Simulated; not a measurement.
## Do the potentials matter for GW? Cs2LiScF6 (Fm-3m) at Γ

Wanted: the error that frozen cores and pseudisation leave in GW for Cs2LiScF6 (Fm-3m).

Program: an electronic-structure code. Level of theory: G0W0 on PBE, plane waves, several kinds of atomic data. Results are calculated unless marked as measured.

### 1. The starting structure

Symmetry: Fm-3m, No. 225, cubic system. Conventional cell: a = 8.791 Å, b = 8.791 Å, c = 8.791 Å, α = 90.00°, β = 90.00°, γ = 90.00°. Nearest to Cs lie 12 F at 3.11 Å. Nearest to Li lie 6 F at 2.33 Å. Nearest to Sc lie 6 F at 2.06 Å. F has 1 Sc at 2.06 Å and 1 Li at 2.33 Å and 4 Cs at 3.11 Å nearest. Farther neighbours and most contacts between anions are not listed.

The cell and positions are those that the Materials Project relaxed with its own functionals (PBE, PBE+U or r2SCAN), kept fixed. Spin-orbit coupling is left out unless a step names it.

### 2. PAW set soft_1 data

Now the one-shot GW correction: screening in the RPA, then the self-energy of the levels asked for. This step takes PAW set soft_1 files.

This step: G0W0 on PBE, plane waves, PAW; PAW set soft_1.

File input.yaml:

```yaml
crystal:
  lattice:
    - [0.0, 4.3957373378, 4.3957373378]
    - [4.3957373378, 0.0, 4.3957373378]
    - [4.3957373378, 4.3957373378, 0.0]
  atoms:
    - { symbol: Cs, position: [0.75, 0.75, 0.75] }
    - { symbol: Cs, position: [0.25, 0.25, 0.25] }
    - { symbol: Li, position: [0.5, 0.5, 0.5] }
    - { symbol: Sc, position: [0.0, 0.0, 0.0] }
    - { symbol: F, position: [0.76533224, 0.23466776, 0.23466776] }
    - { symbol: F, position: [0.23466776, 0.23466776, 0.76533224] }
    - { symbol: F, position: [0.23466776, 0.76533224, 0.76533224] }
    - { symbol: F, position: [0.23466776, 0.76533224, 0.23466776] }
    - { symbol: F, position: [0.76533224, 0.23466776, 0.76533224] }
    - { symbol: F, position: [0.76533224, 0.76533224, 0.23466776] }
kpoints:
  mp_grid: { grid: [2, 2, 2] }
hamiltonian:
  xc: pbe
  pseudopotentials: { kind: paw, paw: { folder: soft_1 } }
scf:
  occupations: { method: fixed }
gw:
  n_empty_bands: 708
  ecut_chi: 150.0
  qp_bands: [v6, c3]
  qp_kpoints: [[0, 0, 0]]
  screening: { model: contour_deformation }
```

Started as:

```console
$ dft run input.yaml --threads 2 --pin off --max-ram 92160MiB --backend cuda --events-out ev --progress --plain --runs-dir out --devices 1 --max-vram 13GiB
```

Numbers of over 12 decimals in the logs are rounded to 6 here.

The log of the run:

```text
GPUs: using 1 of 1 available (devices: 1).
Engine: dft, x86_64-unknown-linux-gnu
Pseudopotentials: kind: paw
Pseudopotential: Cs, paw, valence charge 9, recommended cutoff 420 eV (normal), soft_1/Cs.paw
Pseudopotential: Li, paw, valence charge 3, recommended cutoff 420 eV (normal), soft_1/Li.paw
Pseudopotential: Sc, paw, valence charge 11, recommended cutoff 420 eV (normal), soft_1/Sc.paw
Pseudopotential: F, paw, valence charge 7, recommended cutoff 420 eV (normal), soft_1/F.paw
Functional definition: PBE
  parameter kappa = 0.804
  parameter beta = 0.066725
  exchange = pbe_x(kappa = kappa, mu = beta*pi^2/3)
  correlation = pbe_c(beta = beta)
device memory: the entry about to start is reckoned to put 2.3 GiB on a device that reports 52.4 GiB free (of which the cap on the GPU budget leaves the run 13.0 GiB)
GPU FFT provider: cuFFT
GPU libraries: cuBLAS 13.8.2, cuFFT 12.4.0, cuSOLVER 12.3.4
Crystal: 10 atoms, lattice volume = 169.873 Å³
Basis set: ecut = 420 eV, 3287 PW (Γ)
Bands: 47, of which v1, the nominal top of the filled ones, is band 37 counted from 1 (36 counted from 0)
Symmetry: 48 space group operations
Space group: Fm-3m (ITA 225), of the structure as read, at distance tolerance 5.5e-5 Å
k-points: 3 of 8
Non-local potential: Cs, projectors of the file, l = 0: 3, l = 1: 2, l = 2: 2, l = 3: 2
Non-local potential: Li, projectors of the file, l = 0: 3, l = 1: 2, l = 2: 1
Non-local potential: Sc, projectors of the file, l = 0: 3, l = 1: 2, l = 2: 3, l = 3: 1
Non-local potential: F, projectors of the file, l = 0: 2, l = 1: 2, l = 2: 1
PAW form: soft (Blöchl's): semilocal exchange-correlation on the pseudo side does not see the compensation charge
PAW one-centre angular grid: Cs, 194 points (default); XC on 64 Gauss nodes
PAW one-centre angular grid: Li, 110 points (default); XC on 96 Gauss nodes
PAW one-centre angular grid: Sc, 590 points (default); XC on 64 Gauss nodes
PAW one-centre angular grid: F, 110 points (default); XC on 64 Gauss nodes
Initial density: superposition of atomic densities (chi_scale 0.1, normalization cell, long waves kept (reshape's long-wave potential 0.00 eV rms))
Initial wavefunctions: pseudopotential atomic-orbital guess
GPU buffer pool allocated for 91125 grid points (all kernels)
GPU transforms: local potential and band sums: pruned to the plane-wave sphere, on 45×45×45
Functional: x = pbe(κ = 0.804, μ = 0.219515), c = pbe(β = 0.066725)
SCF iter   1: F=—  HF=-18555.632696 eV  |F-HF|=—  |Δ(HF+E_count)|=         —  Δρ=1.45e-1  dr2=3.54e1  ethr=3.10e-3  ⟨swp⟩=4.0  Hψ=490  notcnv=0  defer=18
preconditioner: auto → Resta (q_TF=auto, 2.375 Å⁻¹)  ε∞=4.3  [insulator: Δε(μ)=2.796 eV  Ē_g=12.595 eV  n_scr=50 (ndim 8)  ℏωp=22.8 eV  f_vac=0.001  ε∞_Penn≈4.3]
SCF iter   2: F=—  HF=-18550.128569 eV  |F-HF|=—  |Δ(HF+E_count)|=    5.50e0  Δρ=6.92e-2  dr2=5.71e0  ethr=3.10e-3  ⟨swp⟩=4.0  Hψ=380  notcnv=0  defer=18
SCF iter   3: F=—  HF=-18548.928357 eV  |F-HF|=—  |Δ(HF+E_count)|=    1.20e0  Δρ=1.98e-2  dr2=1.01e0  ethr=3.10e-3  ⟨swp⟩=3.0  Hψ=284  notcnv=0  defer=15
SCF iter   4: F=—  HF=-18548.751965 eV  |F-HF|=—  |Δ(HF+E_count)|=   1.76e-1  Δρ=8.50e-3  dr2=1.78e-1  ethr=1.37e-3  ⟨swp⟩=3.3  Hψ=337  notcnv=0  defer=20
SCF iter   5: F=—  HF=-18548.714882 eV  |F-HF|=—  |Δ(HF+E_count)|=   3.71e-2  Δρ=4.92e-3  dr2=5.53e-2  ethr=2.40e-4  ⟨swp⟩=2.7  Hψ=267  notcnv=0  defer=21
SCF iter   6: F=—  HF=-18548.704886 eV  |F-HF|=—  |Δ(HF+E_count)|=   1.00e-2  Δρ=6.30e-4  dr2=8.53e-4  ethr=7.48e-5  ⟨swp⟩=3.0  Hψ=259  notcnv=0  defer=22
SCF iter   7: F=—  HF=-18548.705036 eV  |F-HF|=—  |Δ(HF+E_count)|=   1.50e-4  Δρ=2.60e-4  dr2=1.76e-4  ethr=1.15e-6  ⟨swp⟩=2.0  Hψ=211  notcnv=0  defer=22
SCF iter   8: F=—  HF=-18548.705004 eV  |F-HF|=—  |Δ(HF+E_count)|=   3.26e-5  Δρ=5.07e-5  dr2=7.79e-6  ethr=2.37e-7  ⟨swp⟩=2.0  Hψ=244  notcnv=0  defer=20
SCF iter   9: F=—  HF=-18548.705003 eV  |F-HF|=—  |Δ(HF+E_count)|=   5.45e-7  Δρ=9.58e-6  dr2=1.21e-7  ethr=1.05e-8  ⟨swp⟩=2.0  Hψ=216  notcnv=0  defer=11
SCF iter  10: F=-18548.705003 eV  HF=-18548.705003 eV  |F-HF|=2.09e-9  |Δ(HF+E_count)|=   2.18e-8  Δρ=1.00e-6  dr2=1.56e-9  ethr=1.35e-10  ⟨swp⟩=9.0  Hψ=523  notcnv=0
SCF 1 converged in 10 iterations: F = -18548.705003 eV  dr2 = 1.56e-9
[...]
device memory: the entry about to start is reckoned to put 2.9 GiB on a device that reports 52.3 GiB free (of which the cap on the GPU budget leaves the run 13.0 GiB)
NSCF: frozen V_eff on 3 k-points
[...]
device memory: the entry about to start is reckoned to put 4.1 GiB on a device that reports 52.2 GiB free (of which the cap on the GPU budget leaves the run 13.0 GiB)
NSCF: frozen V_eff on 3 k-points
G₀W₀ screening: q 1/3
[... further progress lines ...]
device memory: the entry about to start is reckoned to put 1.0 GiB on a device that reports 51.2 GiB free (of which the cap on the GPU budget leaves the run 13.0 GiB)
NSCF: frozen V_eff on 1 k-points
device memory: the entry about to start is reckoned to put 1.0 GiB on a device that reports 51.2 GiB free (of which the cap on the GPU budget leaves the run 13.0 GiB)
NSCF: frozen V_eff on 1 k-points
SCF converged after 10 iterations
Free energy (F): -18548.705003 eV
Harris-Foulkes:  -18548.705003 eV  (|F-HF|=2.09e-9)
Internal energy: -18548.705003 eV  (E = F + TS)
E sigma→0 (E₀):  -18548.705003 eV
Fermi energy:    2.198681 eV
--- Per-component energies (eV) ---
  E_band       = -535.530335
  E_kinetic    = 1699.067750
  E_local      = -5546.741213  (includes V_loc(G=0)·N_el)
  E_nonlocal   = 686.259104
  E_hartree    = 2127.548125
  E_xc         = -921.625807
  E_vxc        = -992.089747  (∫ρ·V_xc dr)
  E_paw        = -12362.259901  (= ΣΔE_a)
  E_vpaw       = -637.128018  (= ΣTr[D̂ρ^β])
  E_aug_tail   = 0.004553  (compensation charges beyond the density's cutoff)
  E_ewald      = -4230.957613
  E_smearing   = -0.000000  (= −TS)
  E_closure    = 0.000000  (closes the sum)
  Σ components = -18548.705003   (vs F -18548.705003, Δ=0.00e0)
--- Band table (eV) ---
  k-point 0: bands = [... 33 lower, 2.1888, 2.1987, 2.1987, 2.1987, 8.8878, 8.8878, 8.8878, 9.8049, ... 6 higher]
  k-point 1: bands = [... 33 lower, 2.1142, 2.1142, 2.1152, 2.1152, 8.9411, 8.9411, 8.9627, 10.7415, ... 6 higher]
  k-point 2: bands = [... 33 lower, 1.9760, 2.0525, 2.0525, 2.1878, 8.9329, 9.0180, 9.0180, 10.2798, ... 6 higher]
--- G₀W₀: contour deformation, 6 samples at zero and on the imaginary axis and 0 off it, 8 q-points, 708 empty bands' worth ---
  eigenvalues of the whole cell's RPA ε∞ on this k-mesh (on a slab, of 1 + 4πα/V) = 2.3314, 2.3314, 2.3314; static W/v taken at q = 0 is 0.428924
  bands read: the sum over 745 bands ends inside a degenerate multiplet in 1 slot, whose members it reads at an even weight; the widest, k=0: bands 744 to 746 (counted from 1) at 2/3 each
    ik  band        ε_KS         Σx   Σc(E_QP)       V_xc       Z   E_QP_lin       E_QP  E_QP is
     0    32      2.1888   -30.8288     5.4747   -23.4200  0.7738     0.2048     0.2547  root
     0    33      2.1888   -30.8288     5.4747   -23.4200  0.7738     0.2048     0.2547  root
     0    34      2.1888   -30.8288     5.4747   -23.4200  0.7738     0.2048     0.2547  root
     0    35      2.1987   -31.4866     5.9156   -23.6249  0.7652     0.1984     0.2526  root
     0    36      2.1987   -31.4866     5.9156   -23.6249  0.7652     0.1984     0.2526  root
     0    37      2.1987   -31.4866     5.9156   -23.6249  0.7652     0.1984     0.2526  root
     0    38      8.8878   -11.3326    -5.8699   -19.7388  0.7933    11.5127    11.4241  root
     0    39      8.8878   -11.3326    -5.8699   -19.7388  0.7933    11.5127    11.4241  root
     0    40      8.8878   -11.3326    -5.8699   -19.7388  0.7933    11.5127    11.4241  root
```

It took 18 s on 1 × NVIDIA H100 80GB HBM3 (shared by 6 runs) with 2 threads of AMD EPYC 7R13 (Zen 3), shared host; peak memory 1.3 GiB; 14 s of CPU time.

Reading the cycles: dr2 is the Hartree energy of the density residual (eV), the measure of convergence; HF is the Harris–Foulkes estimate of the energy, which meets the free energy F at convergence.

This step gave:

```yaml
bands_summed: 745
rpa_eps_infinity_on_this_mesh_eigenvalues: 2.331, 2.331, 2.331
plane_waves_in_the_screening_matrix: 725
q_points_in_the_mesh: 8
least_direct_g0w0_gap_on_the_computed_points: 11.17 eV
```

### 3. Hard PAW data

This step: G0W0 on PBE, plane waves, PAW.

input.yaml, as its differences from that of step 2:

```diff
@@ -20,3 +20,3 @@
   xc: pbe
-  pseudopotentials: { kind: paw, paw: { folder: soft_1 } }
+  pseudopotentials: { kind: paw, source: dft }
 scf:
```

The log of the run:

```text
GPUs: using 1 of 1 available (devices: 1).
[...]
GPU FFT provider: cuFFT
GPU libraries: cuBLAS 13.8.2, cuFFT 12.4.0, cuSOLVER 12.3.4
Crystal: 10 atoms, lattice volume = 169.873 Å³
Basis set: ecut = 1050 eV, 13323 PW (Γ)
Bands: 47, of which v1, the nominal top of the filled ones, is band 37 counted from 1 (36 counted from 0)
Symmetry: 48 space group operations
[...]
k-points: 3 of 8
[...]
GPU buffer pool allocated for 373248 grid points (all kernels)
[...]
SCF iter   1: F=—  HF=-18606.356569 eV  |F-HF|=—  |Δ(HF+E_count)|=         —  Δρ=1.47e-1  dr2=3.53e1  ethr=3.10e-3  ⟨swp⟩=8.0  Hψ=695  notcnv=0  defer=20
[...]
SCF iter  10: F=-18598.923572 eV  HF=-18598.923572 eV  |F-HF|=1.64e-10  |Δ(HF+E_count)|=   1.12e-8  Δρ=3.36e-6  dr2=1.27e-8  ethr=1.35e-10  ⟨swp⟩=28.0  Hψ=1389  notcnv=0
SCF 1 converged in 10 iterations: F = -18598.923572 eV  dr2 = 1.27e-8
[...]
NSCF: frozen V_eff on 3 k-points
[...]
G₀W₀ screening: q 1/3
[... further progress lines ...]
[...]
SCF converged after 10 iterations
Free energy (F): -18598.923572 eV
[...]
Internal energy: -18598.923572 eV  (E = F + TS)
E sigma→0 (E₀):  -18598.923572 eV
Fermi energy:    2.169478 eV
[...]
--- Band table (eV) ---
  k-point 0: bands = [... 33 lower, 2.1599, 2.1695, 2.1695, 2.1695, 8.8566, 8.8566, 8.8566, 9.7698, ... 6 higher]
  k-point 1: bands = [... 33 lower, 2.0851, 2.0851, 2.0863, 2.0863, 8.9100, 8.9100, 8.9316, 10.7110, ... 6 higher]
  k-point 2: bands = [... 33 lower, 1.9470, 2.0235, 2.0235, 2.1587, 8.9019, 8.9869, 8.9869, 10.2477, ... 6 higher]
[...]
0    32      2.1599   -30.8273     5.4461   -23.4146  0.7736     0.1417     0.1934  root
     0    33      2.1599   -30.8273     5.4461   -23.4146  0.7736     0.1417     0.1934  root
     0    34      2.1599   -30.8273     5.4461   -23.4146  0.7736     0.1417     0.1934  root
     0    35      2.1695   -31.4861     5.8841   -23.6200  0.7649     0.1310     0.1874  root
     0    36      2.1695   -31.4861     5.8841   -23.6200  0.7649     0.1310     0.1874  root
     0    37      2.1695   -31.4861     5.8841   -23.6200  0.7649     0.1310     0.1874  root
     0    38      8.8566   -11.3292    -5.8996   -19.7366  0.7932    11.4508    11.3644  root
     0    39      8.8566   -11.3292    -5.8996   -19.7366  0.7932    11.4508    11.3644  root
     0    40      8.8566   -11.3292    -5.8996   -19.7366  0.7932    11.4508    11.3644  root
```

The job ended after 23 s (1 × NVIDIA H100 80GB HBM3 (shared by 6 runs) with 2 threads; peak memory 2 GiB).

Numbers from this step:

| Item | Value |
| --- | --- |
| bands summed | 745 |
| RPA ε∞ on this mesh (eigenvalues) | 2.333, 2.333, 2.333 |
| plane waves in the screening matrix | 725 |
| q-points in the mesh | 8 |
| least direct G0W0 gap on the computed points | 11.17 eV |

### 4. Norm-conserving data

This step: G0W0 on PBE, plane waves, norm-conserving pseudopotentials.

input.yaml, as its differences from that of step 3:

```diff
@@ -20,3 +20,3 @@
   xc: pbe
-  pseudopotentials: { kind: paw, source: dft }
+  pseudopotentials: { kind: nc }
 scf:
```

The log of the run:

```text
GPUs: using 1 of 1 available (devices: 1).
[...]
GPU FFT provider: cuFFT
GPU libraries: cuBLAS 13.8.2, cuFFT 12.4.0, cuSOLVER 12.3.4
Crystal: 10 atoms, lattice volume = 169.873 Å³
Basis set: ecut = 1320 eV, 18499 PW (Γ)
Bands: 47, of which v1, the nominal top of the filled ones, is band 37 counted from 1 (36 counted from 0)
Symmetry: 48 space group operations
[...]
k-points: 3 of 8
[...]
0    35      2.2270   -31.4955     5.9021   -23.6251  0.7650     0.2031     0.2587  root
     0    36      2.2270   -31.4955     5.9021   -23.6251  0.7650     0.2031     0.2587  root
     0    37      2.2270   -31.4955     5.9021   -23.6251  0.7650     0.2031     0.2587  root
     0    38      8.9158   -11.3141    -5.8740   -19.7104  0.7936    11.5255    11.4381  root
     0    39      8.9158   -11.3141    -5.8740   -19.7104  0.7936    11.5255    11.4381  root
     0    40      8.9158   -11.3141    -5.8740   -19.7104  0.7936    11.5255    11.4381  root
[key lines of the parts left out:]
SCF converged after 9 iterations
Free energy (F): -6903.031505 eV
Fermi energy:    2.227045 eV
```

Wall time 22 s (1 × NVIDIA H100 80GB HBM3 (shared by 6 runs) with 2 threads); peak memory 2.2 GiB.

This step gave:

```
bands summed                                 : 745
RPA ε∞ on this mesh (eigenvalues)            : 2.334, 2.334, 2.334
plane waves in the screening matrix          : 725
least direct G0W0 gap on the computed points : 11.17 eV
```

### 5. All-electron data

This step: G0W0 on PBE, plane waves, all-electron datasets made for the crystal.

input.yaml, as its differences from that of step 4:

```diff
@@ -20,3 +20,3 @@
   xc: pbe
-  pseudopotentials: { kind: nc }
+  pseudopotentials: { kind: all_electron }
 scf:
```

The log of the run:

```text
GPUs: using 1 of 1 available (devices: 1).
[...]
GPU FFT provider: cuFFT
GPU libraries: cuBLAS 13.8.2, cuFFT 12.4.0, cuSOLVER 12.3.4
Crystal: 10 atoms, lattice volume = 169.873 Å³
Basis set: ecut = 3300 eV, 72929 PW (Γ), exchange–correlation on 240×240×240 points (8 copies of the dense FFT grid, shifted against one another)
Bands: 113, of which v1, the nominal top of the filled ones, is band 94 counted from 1 (93 counted from 0)
[...]
0    92      6.2084   -31.4824     5.8881   -23.6196  0.7655     4.1770     4.2337  root
     0    93      6.2084   -31.4824     5.8881   -23.6196  0.7655     4.1770     4.2337  root
     0    94      6.2084   -31.4824     5.8881   -23.6196  0.7655     4.1770     4.2337  root
     0    95     12.8947   -11.3274    -5.9087   -19.7376  0.7938    15.4841    15.3962  root
     0    96     12.8947   -11.3274    -5.9087   -19.7376  0.7938    15.4841    15.3962  root
     0    97     12.8947   -11.3274    -5.9087   -19.7376  0.7938    15.4841    15.3962  root
[key lines of the parts left out:]
SCF converged after 15 iterations
Free energy (F): -461100.238683 eV
Fermi energy:    6.208432 eV
```

Wall time 81 s (1 × NVIDIA H100 80GB HBM3 (shared by 6 runs) with 2 threads); peak memory 7.4 GiB; 1.8 min of CPU time.

This step gave:

| Quantity | Value |
| --- | --- |
| bands summed | 802 |
| RPA ε∞ on this mesh (eigenvalues) | 2.335, 2.335, 2.335 |
| plane waves in the screening matrix | 725 |
| least direct G0W0 gap on the computed points | 11.16 eV |

### 6. The levels at Γ

PBE levels at Γ, in eV from the top filled level at Γ, which need not be the valence top:

```tsv
band	PAW set soft_1	hard PAW	norm-conserving	all-electron
v6	-0.010	-0.010	-0.012	-0.010
v5	-0.010	-0.010	-0.012	-0.010
v4	-0.010	-0.010	-0.012	-0.010
v3	0.000	0.000	0.000	0.000
v2	0.000	0.000	0.000	0.000
v1	0.000	0.000	0.000	0.000
c1	6.689	6.687	6.689	6.686
c2	6.689	6.687	6.689	6.686
c3	6.689	6.687	6.689	6.686
```

G0W0 levels at Γ, in eV from the top filled level at Γ, which need not be the valence top:

```tsv
band	PAW set soft_1	hard PAW	norm-conserving	all-electron
v6	0.002	0.006	0.005	-0.007
v5	0.002	0.006	0.005	-0.007
v4	0.002	0.006	0.005	-0.007
v3	0.000	0.000	0.000	0.000
v2	0.000	0.000	0.000	0.000
v1	0.000	0.000	0.000	0.000
c1	11.171	11.177	11.179	11.163
c2	11.171	11.177	11.179	11.163
c3	11.171	11.177	11.179	11.163
```

Times are wall times on 1 × NVIDIA H100 80GB HBM3 (shared by 6 runs) with 2 threads of AMD EPYC 7R13 (Zen 3), shared host, good to a factor of about two.

```tsv
data	cutoff (eV)	plane waves	electrons	time	host memory (GiB)
PAW set soft_1	420	3287	74.0	18 s	1.3
hard PAW	1050	13323	74.0	23 s	2.0
norm-conserving	1320	18499	74.0	22 s	2.2
all-electron	3300	72929	188.0	81 s	7.4
```

### 7. What came out

```
PAW set soft_1  : direct gap at Γ 11.17 eV (start 6.69 eV)
hard PAW        : direct gap at Γ 11.18 eV (start 6.69 eV)
norm-conserving : direct gap at Γ 11.18 eV (start 6.69 eV)
all-electron    : direct gap at Γ 11.16 eV (start 6.69 eV)
settings        : 2×2×2 mesh, 708 empty bands, screening to 150 eV
```

What this shows: Against the all-electron run, the direct G0W0 gap at Γ differs by +0.01 eV (PAW set soft_1), +0.01 eV (hard PAW) and +0.02 eV (norm-conserving), and the starting gap by +0.003, +0.001 and +0.003 eV. The largest difference in any level is +0.02 eV, for c1 on norm-conserving data. All runs share mesh, empty bands and screening cutoff, which are modest; harder data converge more slowly in bands, so part of the differences is basis error. The many-body steps are scalar-relativistic: spin-orbit coupling is not in them.

[Paths, hosts, dates, memory and timing lines, banners, echoed tables and standing remarks are left out of the program output.]

[Logs are printed without paths, hosts, clocks, repeated set-up lines and the standing remarks that a program may print on its own settings, such as how far it seeks lower states.]

[Runs of the session that timed out or met a known fault of the program may be left out.]

[Cells called generated may have been cut or substituted from an entry of the Crystallography Open Database or the Materials Project.]

[Hosts, paths, dates, database ids (printed as entryN), source tags and the programs' standing remarks are cut or masked in the printed files.]
